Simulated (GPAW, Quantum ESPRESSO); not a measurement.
# Be (Im-3m): the Be K absorption edge, part 3 of 4

Aim: the Be K edge of Be (Im-3m) by two routes, a Lanczos recursion (XSpectra) and a sum over empty bands (GPAW), to see which features are robust.

Quantum ESPRESSO 7.5 and GPAW 26.7.0; core-hole supercells, plane-wave PAW LDA.

So far. Step 8 (Spectrum with XCH, Be atom 1 (Quantum ESPRESSO)): The total-energy difference is 115.11 eV. One term is added: -4.44 eV, since the hole is spin-paired here and a spin-polarised one costs that much less in the free atom (computed apart). The photon energy is then 110.67 eV. The tabulated edge of the element is 111.5 eV. The functional leaves an error in such absolute values: in the free atom LDA prices this hole 1.6 eV below PBE (computed apart), and PBE is itself good to a few eV.

This is not the structure that Be takes at ambient pressure and room temperature (hexagonal, No. 194); it is a model or a phase of other conditions.

## Step 11: Spectrum without a core hole, Be atom 1 (GPAW)

Level of this step: X-ray absorption from dipole matrix elements to empty bands, plane-wave PAW LDA (GPAW).

Without a hole the spectrum is the empty density of states of the right symmetry on the absorber, weighted by matrix elements. It needs only the small cell and serves as the baseline. The data set with a hole of occupation 0 only carries the core orbital.

File xas.py:

```python
import numpy as np
from ase import Atoms
from ase.parallel import parprint, paropen
from gpaw import GPAW, PW, FermiDirac, Mixer, MixerDif, setup_paths
from gpaw.test import gen
setup_paths.insert(0, '.')
gen('Be', name='nch1s', xcname='LDA', corehole=(1, 0, 0), write_xml=True)
from gpaw.mpi import world
world.barrier()

atoms = Atoms('Be',
    cell=[[-1.25312095, 1.25312095, 1.25312095],
     [1.25312095, -1.25312095, 1.25312095],
     [1.25312095, 1.25312095, -1.25312095]],
    scaled_positions=[[0, 0, 0]],
    pbc=True)
atoms.calc = calc = GPAW(legacy_gpaw=True, mode=PW(500), xc='LDA', setups={0: 'nch1s'},
    kpts={'size': (19, 19, 19), 'gamma': True}, occupations=FermiDirac(0.1),
    charge=0, mixer=Mixer(0.1, 5, 50), maxiter=150,
    convergence={'density': 0.0001}, txt='scf.txt')
energy = atoms.get_potential_energy() + calc.get_reference_energy()
ef = calc.get_fermi_level()
out = dict(energy=energy, fermi=ef, forces=atoms.get_forces().tolist())
parprint(f'all-electron energy {energy:.4f} eV, Fermi level {ef:.4f} eV')
ev = np.array([[calc.get_eigenvalues(k, s) for k in range(len(calc.get_ibz_k_points()))] for s in range(calc.get_number_of_spins())])
out['homo'], out['lumo'], out['counts'] = ev[ev < ef].max(), ev[ev > ef].min(), sorted(set((ev < ef).sum((0, 2)).tolist()))
out['filled'] = (ev[:, 0] < ef).sum(1).tolist()

from ase.units import Ha
from gpaw.xas import dipole_matrix_elements
nb = int(calc.get_number_of_electrons() / 2) + 8
top = nb
nscf = calc.fixed_density(kpts={'size': (17, 17, 17), 'gamma': True},
    convergence={'eigenstates': 1.0}, txt='nscf.txt')
nscf.diagonalize_full_hamiltonian(nbands=nb)
cell = atoms.cell.array
ops = [cell.T @ U.T @ np.linalg.inv(cell.T) for U in nscf.wfs.kd.symmetry.op_scc]
E = np.arange(-25, 34, 0.1)
fwhm = np.interp(E, [4, 25], [0.9, 3.5])
Y, X, zero, highest = 0, 0, 1e9, 1e9
for spin in range(nscf.get_number_of_spins()):
    wfs = nscf.wfs
    A = dipole_matrix_elements(wfs.setups[0])
    eps = np.zeros((wfs.kd.nibzkpts, nb))
    d = np.zeros((3, A.shape[1], wfs.kd.nibzkpts, nb), complex)
    for kpt in wfs.kpt_u:
        if kpt.s == spin and 0 in kpt.P_ani:
            eps[kpt.k] = kpt.eps_n * Ha
            d[:, :, kpt.k] = (kpt.weight * wfs.nspins / 2) ** 0.5 * np.inner(A, kpt.P_ani[0])
    world.sum(eps)
    world.sum(d)
    T = np.einsum('amkn,bmkn->abkn', d, d.conj()).real
    T = sum(np.einsum('ai,ijkn,bj->abkn', R, T, R) for R in ops) / len(ops)
    empty = eps > ef
    zero, highest = min(zero, eps[empty].min()), min(highest, eps[:, top - 1].min())
    lines = [(eps, T, empty)] if spin == 0 else lines + [(eps, T, empty)]
for eps, T, empty in lines:
    f = np.einsum('aakn->akn', T).reshape(3, -1)
    x = eps.ravel() - zero
    w = np.interp(x, E, fwhm) / 2.35482
    g = np.exp(-0.5 * ((E[:, None] - x) / w) ** 2) / (w * (2 * np.pi) ** 0.5)
    Y = Y + (f * empty.ravel()) @ g.T
    X = X + (f * ~empty.ravel()) @ g.T
out.update(E=E.round(2).tolist(), xas=Y.tolist(), xes=X.tolist(), zero=zero, valid=highest - zero, nk=len(eps), nb=nb)
for i in range(0, len(E), 10):
    parprint(f'{E[i]:7.2f}', *(f'{v:10.3e}' for v in Y[:, i]))
import json
with paropen('out.json', 'w') as f:
    json.dump(out, f)
```

Launch:

```sh
OMP_NUM_THREADS=1 mpirun -n 4 gpaw python xas.py
```

Numbers of over 12 decimals in the logs are rounded to 6 here.

Log:

```text
Input parameters:
  convergence: {density: 0.0001}
  kpts: {gamma: True,
         size: (19, 19, 19)}
  maxiter: 150
  mixer: {backend: pulay,
          beta: 0.1,
          method: separate,
          nmaxold: 5,
          weight: 50}
  mode: {ecut: 500.0,
         name: pw}
  occupations: {fixmagmom: False,
                name: fermi-dirac,
                width: 0.1}
  setups: {0: nch1s}

Initialize ...

[...]
*p    :     0.922865
*d    :     0.000000
--------------------------------

Diagonalizing with gridspacing h=0.050

state   all-electron     PAW
-------------------------------
2s:      -0.205785    -0.205855
2p:      -0.077135    -0.077225
*d:                    0.040062
*f:                    0.071942
-------------------------------
all-electron energy -397.3095 eV, Fermi level 8.2510 eV
[...]
32.00  6.588e-04  6.588e-04  6.588e-04
  33.00  6.091e-04  6.091e-04  6.091e-04
[key lines of the parts left out:]
Converged after 7 iterations.
Dipole moment: (-0.000000, 0.000000, 0.000000) |e|*Ang
Free energy:     -4.123431
Fermi level: 8.25101
```

The Be K spectrum, Be atom 1, no core hole (energy from the lowest empty level; intensity scaled to a mean of 1 over the first 20 eV):

```tsv
E (eV)	intensity
-2.0	0.00
-1.5	0.00
-1.0	0.00
-0.5	0.07
0.0	0.32
0.5	0.50
1.0	0.61
1.5	0.70
2.0	0.55
2.5	0.58
3.0	0.62
3.5	0.63
4.0	0.63
4.5	0.78
5.0	0.88
5.5	0.79
6.0	0.87
6.5	0.91
7.0	0.86
7.5	0.88
8.0	0.90
8.5	0.90
9.0	0.93
9.5	1.00
10.0	1.09
10.5	1.21
11.0	1.30
11.5	1.36
12.0	1.36
12.5	1.33
13.0	1.31
13.5	1.34
14.0	1.42
14.5	1.56
15.0	1.71
15.5	1.79
16.0	1.77
16.5	1.62
17.0	1.38
17.5	1.11
18.0	0.85
18.5	0.64
19.0	0.48
19.5	0.37
20.0	0.30
20.5	0.27
21.0	0.26
21.5	0.26
22.0	0.28
22.5	0.30
23.0	0.33
23.5	0.37
24.0	0.42
24.5	0.48
25.0	0.54
25.5	0.59
26.0	0.63
26.5	0.65
27.0	0.65
27.5	0.64
28.0	0.62
28.5	0.61
29.0	0.59
29.5	0.57
30.0	0.55
```

Main maxima below 24 eV (height): 1.4 eV (0.71), 4.9 eV (0.88), 6.4 eV (0.92), 11.7 eV (1.36) and 15.6 eV (1.80). 

The same matrix elements for filled bands give the Be K emission of Be atom 1 (ground-state approximation; energy from the lowest empty level, largest value 1):

```tsv
E (eV)	emission
-24.00	0.00
-23.25	0.00
-22.50	0.00
-21.75	0.00
-21.00	0.00
-20.25	0.00
-19.50	0.00
-18.75	0.00
-18.00	0.00
-17.25	0.00
-16.50	0.00
-15.75	0.00
-15.00	0.00
-14.25	0.00
-13.50	0.00
-12.75	0.00
-12.00	0.01
-11.25	0.04
-10.50	0.09
-9.75	0.15
-9.00	0.23
-8.25	0.32
-7.50	0.40
-6.75	0.55
-6.00	0.70
-5.25	0.99
-4.50	0.98
-3.75	0.82
-3.00	0.72
-2.25	0.45
-1.50	0.39
-0.75	0.23
0.00	0.18
0.75	0.01
1.50	0.00
2.25	0.00
3.00	0.00
```

Emission maxima: -5.2 eV (1.00).

## Step 12: Supercell without a hole, the energy reference (GPAW)

Total energies of two programs can't be mixed, so the cell and mesh of GPAW's hole run get a reference energy of their own.

File scf.py:

```python
import numpy as np
from ase import Atoms
from ase.parallel import parprint, paropen
from gpaw import GPAW, PW, FermiDirac, Mixer, MixerDif, setup_paths
from gpaw.test import gen
setup_paths.insert(0, '.')
gen('Be', name='nch1s', xcname='LDA', corehole=(1, 0, 0), write_xml=True)
from gpaw.mpi import world
world.barrier()

atoms = Atoms('Be15',
    cell=[[3.75936285, -1.25312095, -3.75936285],
     [3.75936285, -3.75936285, 1.25312095],
     [-3.75936285, -1.25312095, -3.75936285]],
    scaled_positions=[[0, 0, 0],
     [0.26666667, 0.2, 0.13333333],
     [0.53333333, 0.4, 0.26666667],
     [0.13333333, 0.6, 0.06666667],
     [0.8, 0.6, 0.4],
     [0.66666667, 0, 0.33333333],
     [0.06666667, 0.8, 0.53333333],
     [0.4, 0.8, 0.2],
     [0.93333333, 0.2, 0.46666667],
     [0.2, 0.4, 0.6],
     [0.46666667, 0.6, 0.73333333],
     [0.33333333, 0, 0.66666667],
     [0.73333333, 0.8, 0.86666667],
     [0.6, 0.2, 0.8],
     [0.86666667, 0.4, 0.93333333]],
    pbc=True)
atoms.calc = calc = GPAW(legacy_gpaw=True, mode=PW(500), xc='LDA', setups={0: 'nch1s'},
    kpts={'size': (6, 6, 6), 'gamma': True}, occupations=FermiDirac(0.1),
    charge=0, mixer=Mixer(0.1, 5, 50), maxiter=150,
    convergence={'density': 0.0001}, txt='scf.txt')
energy = atoms.get_potential_energy() + calc.get_reference_energy()
ef = calc.get_fermi_level()
out = dict(energy=energy, fermi=ef, forces=atoms.get_forces().tolist())
parprint(f'all-electron energy {energy:.4f} eV, Fermi level {ef:.4f} eV')
ev = np.array([[calc.get_eigenvalues(k, s) for k in range(len(calc.get_ibz_k_points()))] for s in range(calc.get_number_of_spins())])
out['homo'], out['lumo'], out['counts'] = ev[ev < ef].max(), ev[ev > ef].min(), sorted(set((ev < ef).sum((0, 2)).tolist()))
out['filled'] = (ev[:, 0] < ef).sum(1).tolist()
import json
with paropen('out.json', 'w') as f:
    json.dump(out, f)
```

Launch:

```sh
OMP_NUM_THREADS=1 mpirun -n 4 gpaw python scf.py
```

Log:

```text
Input parameters:
  convergence: {density: 0.0001}
  kpts: {gamma: True,
         size: (6, 6, 6)}
  maxiter: 150
  mixer: {backend: pulay,
          beta: 0.1,
          method: separate,
          nmaxold: 5,
          weight: 50}
  mode: {ecut: 500.0,
         name: pw}
  occupations: {fixmagmom: False,
                name: fermi-dirac,
                width: 0.1}
  setups: {0: nch1s}

Initialize ...

[...]
--------------------------------
2s(2) :    -0.205785     0.998227
*s    :     0.794215
2p(0) :    -0.077135     0.989984
*p    :     0.922865
*d    :     0.000000
--------------------------------

Diagonalizing with gridspacing h=0.050

state   all-electron     PAW
-------------------------------
2s:      -0.205785    -0.205855
2p:      -0.077135    -0.077225
*d:                    0.040062
*f:                    0.071942
-------------------------------
all-electron energy -5959.1741 eV, Fermi level 8.2720 eV
[key lines of the parts left out:]
Converged after 8 iterations.
Dipole moment: (0.000000, -0.000000, -0.000000) |e|*Ang
Free energy:    -61.387499
Fermi level: 8.27195
```

Reference energy: -5959.174 eV with the cores included.

(Part 3 of 4 ends here.)

[Banner, clock and machine lines of the logs are left out without a mark of their own.]

[Logs are printed without paths, hosts, clocks, repeated set-up lines and the standing remarks that a program may print on its own settings, such as how far it seeks lower states.]

[Hosts, paths, dates, database ids (printed as entryN), source tags and the programs' standing remarks are cut or masked in the printed files.]

[Lists of maxima count a maximum above −3 eV only where it reaches 4 % of the highest in the window and stands out from its surroundings by 2 % of it (1.5 % where it reaches 55 %); shoulders and weaker maxima are passed over, and of the rest the first, up to two pre-edge ones and the few strongest are named.]
